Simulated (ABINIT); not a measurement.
# Quasiparticle gap of SrGaSiH (P3m1) in ABINIT, part 3 of 3

Aim: the G0W0 gap of SrGaSiH (P3m1) on LDA, step by step.

ABINIT 10.8.3; LDA and many-body steps on it, plane waves. Known limits of the many-body steps: not at the basis limit; mesh may overstate the screening; no spin-orbit coupling; coarse k mesh.

So far. Step 3 (Bands along the symmetry lines): The gap is 0.324 eV, as in the run before at this level. Step 4 (Empty states on the mesh, 3×3×2 mesh, 74 bands): On this mesh the gap is 0.667 eV. The earlier step found 0.324 eV, so this mesh misses an edge.

**5. Screening, 3×3×2 mesh, 68 bands, screening to 106.1 eV**

The RPA dielectric matrix is built and inverted for each q.

This step: RPA screening on LDA, plane waves, norm-conserving pseudopotentials.

Input file run.abi:

```
acell 3*1.0 Angstrom
rprim 
  4.188100000006 -0.000000000001 0.000000000000
  -2.094050000002 3.627000993595 0.000000000000
  0.000000000000 0.000000000000 5.002500000000
ntypat 4
znucl 38 31 14 1
natom 4
typat 1 2 3 4
xred 
  0.000000000000 0.000000000000 0.000000000000
  0.666666666667 0.333333333333 0.549400000000
  0.333333333333 0.666666666667 0.444400000000
  0.666666666667 0.333333333333 0.903100000000
pp_dirpath "pseudos"
pseudos "Sr.upf, Ga.upf, Si.upf, H.upf"
ecut 45
ngkpt 3 3 2
nshiftk 1
shiftk 0 0 0
kptopt 1
chksymbreak 0
istwfk *1
occopt 1
irdwfk 1
optdriver 3
nband 68
ecuteps 3.9
inclvkb 2
awtr 1
symchi 1
indata_prefix "in"
outdata_prefix "out"
tmpdata_prefix "tmp"
```

On the command line:

```console
> OMP_NUM_THREADS=1 mpirun -n 8 abinit run.abi > log
```

Numbers of over 12 decimals in the logs are rounded to 6 here.

The log of the run:

```text
.Version 10.8.3 of ABINIT. v10.8.2 released Aug 2026.

 Symmetries : space group P3 m 1 (#156); Bravais hP (primitive hexag.)
[... echo of the input left out ...]
== DATASET  1 ==================================================================
-   mpi_nproc: 8, omp_nthreads: 1 (-1 if OMP is not activated)

--- !DatasetInfo
iteration_state: {dtset: 1, }
dimensions: {natom: 4, nkpt: 6, mband: 68, nsppol: 1, nspinor: 1, nspden: 1, mpw: 7415, }
cutoff_energies: {ecut:  45.0, pawecutdg:  -1.0, }
electrons: {nelect:   3.60000000E+01, charge:   0.00000000E+00, occopt:   1.00000000E+00, tsmear:   1.00000000E-02, }

 SCREENING: Calculation of the susceptibility and dielectric matrices

 Based on a program developped by R.W. Godby, V. Olevano, G. Onida, and L. Reining.
 Incorporated in ABINIT by V. Olevano, G.-M. Rignanese, and M. Torrent.
.Using double precision arithmetic ; gwpc =  8

[... cell and pseudopotentials left out ...]
--------------------------------------------------------------------------------

 ==== K-mesh for the wavefunctions ====
 Number of points in the irreducible wedge :     6
[... list of points left out ...]
 Together with  6 symmetry operations and time-reversal symmetry
 yields    18 points in the full Brillouin Zone.

 ==== Q-mesh for the screening function ====
 Number of points in the irreducible wedge :     6
[... list of points left out ...]
 Together with  6 symmetry operations and time-reversal symmetry
 yields    18 points in the full Brillouin Zone.

 setmesh: FFT mesh size selected  =    27x   27x   40
          total number of points  =        29160

 vcoul_init : cutoff-mode = AUXILIARY_FUNCTION
 q-points for optical limit:   1
     1)      0.000010    0.000020    0.000030

- screening: taking advantage of time-reversal symmetry
- Maximum band index for partially occupied states nbvw = 18
- Remaining bands to be divided among processors   nbcw = 50
- Number of bands treated by each node ~6

 Number of electrons calculated from density =   36.0000; Expected =   36.0000
 average of density, n =  0.070203
 r_s =    1.5038
 omega_plasma =   25.5583 [eV]

 calculating chi0 at frequencies [eV] :
  1    0.000000E+00    0.000000E+00
  2    0.000000E+00    2.555834E+01

--------------------------------------------------------------------------------
  q-point number  1        q = ( 0.000000, 0.000000, 0.000000) [r.l.u.]
--------------------------------------------------------------------------------
[... chi0 elements left out ...]
 For q-point:  0.000010 0.000020 0.000030
  dielectric constant =  41.3630
  dielectric constant without local fields =  45.8928

  Average fulfillment of the sum rule on Im[epsilon] for q-point    1 :     39.20  [%]
[... wings left out ...]
  q-point number  2        q = ( 0.333333, 0.000000, 0.000000) [r.l.u.]
--------------------------------------------------------------------------------
[... chi0 elements left out ...]
  Average fulfillment of the sum rule on Im[epsilon] for q-point    2 :     44.94  [%]

 [... 4 further q-points ...]
```

Elapsed: 8.9 s, on 8 MPI ranks of Arm Neoverse V2, shared host; peak memory 1.5 GiB.

Numbers from this step:

```
ε∞ with local fields, on this mesh, along the program's q direction : 41.36
the same without local fields                                       : 45.89
plasma frequency                                                    : 25.56 eV
plane waves in the screening matrix                                 : 201
```

Local fields lower ε∞ by 10 %. On a Γ-centred mesh this coarse the value itself is usually too large, while a short band sum pulls it down.

**6. Self-energy, 3×3×2 mesh, 68 bands, screening to 106.1 eV**

The self-energy is evaluated for the states that the input lists, and the levels follow from it, in one-shot runs by the linearised quasiparticle equation.

This step: G0W0 on LDA, plane waves, norm-conserving pseudopotentials.

Changes to run.abi since step 5:

```diff
@@ -25,8 +25,19 @@
 irdwfk 1
-optdriver 3
+optdriver 4
 nband 68
+gwcalctyp 0
+ecutsigx 45
+symsigma 1
+nkptgw 3
+kptgw 
+  0.0000000000 0.0000000000 0.5000000000
+  0.3333333333 0.3333333333 0.0000000000
+  0.0000000000 0.0000000000 0.0000000000
+bdgw 
+  16 21
+  17 20
+  17 21
 ecuteps 3.9
-inclvkb 2
-awtr 1
-symchi 1
+irdscr 1
+ppmodel 1
 indata_prefix "in"
```

The log of the run:

```text
.Version 10.8.3 of ABINIT. v10.8.2 released Aug 2026.

 Symmetries : space group P3 m 1 (#156); Bravais hP (primitive hexag.)
[... echo of the input left out ...]
== DATASET  1 ==================================================================
-   mpi_nproc: 8, omp_nthreads: 1 (-1 if OMP is not activated)

--- !DatasetInfo
iteration_state: {dtset: 1, }
dimensions: {natom: 4, nkpt: 6, mband: 68, nsppol: 1, nspinor: 1, nspden: 1, mpw: 7415, }
cutoff_energies: {ecut:  45.0, pawecutdg:  -1.0, }
electrons: {nelect:   3.60000000E+01, charge:   0.00000000E+00, occopt:   1.00000000E+00, tsmear:   1.00000000E-02, }

 SIGMA: Calculation of the GW corrections

 Based on a program developped by R.W. Godby, V. Olevano, G. Onida, and L. Reining.
 Incorporated in ABINIT by V. Olevano, G.-M. Rignanese, and M. Torrent.
.Using double precision arithmetic ; gwpc =  8

[... cell and pseudopotentials left out ...]
--------------------------------------------------------------------------------

 ==== K-mesh for the wavefunctions ====
 Number of points in the irreducible wedge :     6
[... list of points left out ...]
 Together with  6 symmetry operations and time-reversal symmetry
 yields    18 points in the full Brillouin Zone.

 ==== Q-mesh for screening function ====
 Number of points in the irreducible wedge :     6
[... list of points left out ...]
 Together with  6 symmetry operations and time-reversal symmetry
 yields    18 points in the full Brillouin Zone.

 vcoul_init : cutoff-mode = AUXILIARY_FUNCTION
 q-points for optical limit:   1
     1)      0.000010    0.000020    0.000030
 setmesh: FFT mesh size selected  =    45x   45x   60
          total number of points  =       121500

 Number of electrons calculated from density =   36.0000; Expected =   36.0000
 average of density, n =  0.070203
 r_s =    1.5038
 omega_plasma =   25.5583 [eV]

 === KS Band Gaps ===
  >>>> For spin  1
   Minimum direct gap =   0.8800 [eV], located at k-point      :   0.0000  0.0000  0.5000
   Fundamental gap    =   0.6674 [eV], Top of valence bands at :   0.0000  0.0000  0.5000
                                       Bottom of conduction at :   0.3333  0.3333  0.0000
 SIGMA fundamental parameters:
 PLASMON POLE MODEL  1
 number of plane-waves for SigmaX                 7415
 number of plane-waves for SigmaC and W            201
 number of plane-waves for wavefunctions          7415
 number of bands                                    68
 number of independent spin polarizations            1
 number of spinorial components                      1
 number of k-points in IBZ                           6
 number of q-points in IBZ                           6
 number of symmetry operations                       6
 number of k-points in BZ                           18
 number of q-points in BZ                           18
 number of frequencies for dSigma/dE                 9
 frequency step for dSigma/dE [eV]                0.25
 number of omega for Sigma on real axis              0
 max omega for Sigma on real axis  [eV]           0.00
 zcut for avoiding poles [eV]                     0.10

 EPSILON^-1 parameters (SCR file):
 dimension of the eps^-1 matrix on file            201
 dimension of the eps^-1 matrix used               201
 number of plane-waves for wavefunctions          7415
 number of bands                                    68
 number of q-points in IBZ                           6
 number of frequencies                               2
 number of real frequencies                          1
 number of imag frequencies                          1

 matrix elements of self-energy operator (all in [eV])

 Perturbative Calculation

--- !SelfEnergy_ee
iteration_state: {dtset: 1, }
kpoint     : [   0.000,    0.000,    0.500, ]
spin       : 1
KS_gap     :    0.880
QP_gap     :    1.729
Delta_QP_KS:    0.849
data: !SigmaeeData |
     Band     E0 <VxcDFT>   SigX SigC(E0)      Z dSigC/dE  Sig(E)    E-E0       E
       16   5.890 -11.718 -13.136   1.446   0.776  -0.288 -11.697   0.022   5.912
       17   5.890 -11.718 -13.136   1.446   0.776  -0.288 -11.697   0.022   5.912
       18   6.154 -10.795 -12.022   1.119   0.775  -0.290 -10.879  -0.084   6.070
       19   7.034 -12.260  -7.595  -3.680   0.778  -0.286 -11.495   0.766   7.799
       20   7.826 -10.740  -6.174  -3.657   0.790  -0.266 -10.023   0.718   8.544
       21   7.826 -10.740  -6.174  -3.657   0.790  -0.266 -10.023   0.718   8.544

--- !SelfEnergy_ee
iteration_state: {dtset: 1, }
kpoint     : [   0.333,    0.333,    0.000, ]
spin       : 1
KS_gap     :    1.565
QP_gap     :    2.152
Delta_QP_KS:    0.587
data: !SigmaeeData |
     Band     E0 <VxcDFT>   SigX SigC(E0)      Z dSigC/dE  Sig(E)    E-E0       E
       17   3.162 -11.880 -14.458   2.518   0.766  -0.305 -11.926  -0.047   3.116
       18   5.256 -10.138 -11.350   1.156   0.773  -0.294 -10.181  -0.044   5.212
       19   6.821 -10.401  -6.437  -3.278   0.793  -0.261  -9.857   0.543   7.365
       20   8.604  -9.454  -4.755  -4.067   0.795  -0.258  -8.951   0.503   9.107

--- !SelfEnergy_ee
iteration_state: {dtset: 1, }
kpoint     : [   0.000,    0.000,    0.000, ]
spin       : 1
KS_gap     :    1.462
QP_gap     :    2.003
Delta_QP_KS:    0.541
data: !SigmaeeData |
     Band     E0 <VxcDFT>   SigX SigC(E0)      Z dSigC/dE  Sig(E)    E-E0       E
       17   5.443 -11.358 -12.692   1.417   0.778  -0.285 -11.293   0.066   5.508
       18   5.443 -11.358 -12.692   1.417   0.778  -0.285 -11.293   0.066   5.508
       19   6.905 -11.241  -6.919  -3.543   0.780  -0.283 -10.634   0.606   7.511
       20   9.244 -10.669  -6.003  -3.960   0.778  -0.285 -10.120   0.549   9.793
       21   9.244 -10.669  -6.003  -3.960   0.778  -0.285 -10.120   0.549   9.793

== END DATASET(S) ==============================================================
================================================================================

 -outvars: echo values of variables after computation  --------
           etotal      0.0000000000E+00
            nband          68
             nkpt           6
          spgroup         156
 [... the other variables as echoed above ...]

 Calculation completed.
```

It took 5.4 s on 8 MPI ranks; peak memory 0.58 GiB; 42 s of CPU time.

Numbers from this step:

```
G0W0 gap on the points computed              : 1.295 eV
starting gap on the mesh                     : 0.6675 eV
k of the valence top                         : 0, 0, 0.5
k of the conduction bottom                   : 0.3333, 0.3333, 0
Z at the valence top                         : 0.775
Z at the conduction bottom                   : 0.793
least direct G0W0 gap on the computed points : 1.729 eV
```

The gap on the mesh goes from 0.67 eV to 1.29 eV, a correction of +0.63 eV. The start differs from the 0.32 eV found before because the two sample other k points.

Limits: finite bands, cutoff and mesh; no spin-orbit coupling; coarse k mesh. v1 is the top filled band, c1 the lowest empty one. The levels before and after the correction (eV, zero at the valence-band top of each column):

|  | conduction bottom | valence top |
| --- | --- | --- |
| Kohn-Sham | 0.67 | 0.00 |
| G0W0 | 1.29 | 0.00 |

|  | level | energy (eV) |
| --- | --- | --- |
| Kohn-Sham | (0 0 0.5) v3-v2 | -0.264 |
| Kohn-Sham | (0 0 0.5) v1 | 0.000 |
| Kohn-Sham | (0 0 0.5) c1 | 0.880 |
| Kohn-Sham | (0 0 0.5) c2-c3 | 1.672 |
| Kohn-Sham | (0.333 0.333 0) v2 | -2.992 |
| Kohn-Sham | (0.333 0.333 0) v1 | -0.898 |
| Kohn-Sham | (0.333 0.333 0) c1 | 0.667 |
| Kohn-Sham | (0.333 0.333 0) c2 | 2.450 |
| G0W0 | (0 0 0.5) v3-v2 | -0.158 |
| G0W0 | (0 0 0.5) v1 | 0.000 |
| G0W0 | (0 0 0.5) c1 | 1.729 |
| G0W0 | (0 0 0.5) c2-c3 | 2.474 |
| G0W0 | (0.333 0.333 0) v2 | -2.954 |
| G0W0 | (0.333 0.333 0) v1 | -0.858 |
| G0W0 | (0.333 0.333 0) c1 | 1.295 |
| G0W0 | (0.333 0.333 0) c2 | 3.037 |

**7. Where the time went**

Times are wall times on 8 MPI ranks of Arm Neoverse V2, shared host, good to a factor of about two.

| step | time | share | memory (GiB) |
| --- | --- | --- | --- |
| ground state | 24 s | 25 % | 0.78 |
| bands along the symmetry lines | 40 s | 43 % | 0.79 |
| empty states on the mesh | 16 s | 17 % | 0.64 |
| screening | 8.9 s | 9 % | 1.5 |
| self-energy | 5.4 s | 6 % | 0.58 |

**8. Results**

```
LDA gap                              : 0.32 eV, indirect
G0W0 gap on the mesh                 : 1.29 eV
G0W0 gap over the zone (rigid shift) : 0.95 eV
GW settings                          : 3×3×2 mesh, 68 bands, screening to 106.1 eV, Godby-Needs plasmon pole
known limits                         : not at the basis limit; mesh may overstate the screening; no spin-orbit coupling; coarse k mesh
```

What this shows: G0W0 moves the gap on the mesh from 0.67 eV to 1.29 eV (+0.63 eV), with Z of 0.78 and 0.79 at the edges. The mesh misses the band edges by 0.34 eV in all; a rigid shift gives 0.95 eV for the zone. Local fields lower the RPA ε∞ on this mesh from 45.89 to 41.36; a Γ-centred mesh this coarse tends to raise both, most where the direct gap is narrow, while a short band sum lowers them. Only 3 of the mesh's irreducible points were corrected, so a valley elsewhere could overtake. The dearest step here is «bands along the symmetry lines». Bands and cutoff are finite, so the gap is not at the basis limit. The miss can reach some tenths of an eV and take either sign; the mesh is an error of its own. In the G0W0 run levels were corrected at 3 k points alone, so a gap called «on the mesh» is the least over those, and an edge elsewhere would be missed. A denser mesh or path gives a starting gap of 0.32 eV: the GW mesh misses a band edge, so its gaps are not the fundamental one. The 3×3×2 mesh is coarse for this cell, which bears on the long-range parts of exchange and screening. The RPA ε∞ on this mesh reaches over 25; with a narrow direct gap a coarse mesh can overstate it, and the correction is then too small. The many-body steps are scalar-relativistic: spin-orbit coupling is not in them.

[Paths, hosts, dates, memory and timing lines, banners, echoed tables and standing remarks are left out of the program output.]

[Logs are printed without paths, hosts, clocks, repeated set-up lines and the standing remarks that a program may print on its own settings, such as how far it seeks lower states.]

[Runs of the session that timed out or met a known fault of the program may be left out.]

[Hosts, paths, dates, database ids (printed as entryN), source tags and the programs' standing remarks are cut or masked in the printed files.]

[G0W0 gaps are taken among the corrected bands and points alone; a level outside them can change the order at an edge.]

[Where the unnamed code stands beside ABINIT at settings called matched, ABINIT's density can come from a denser mesh and the files from another edition; pairs whose starting gaps differed by over 0.03 eV were left out, so agreement reads better than it is.]
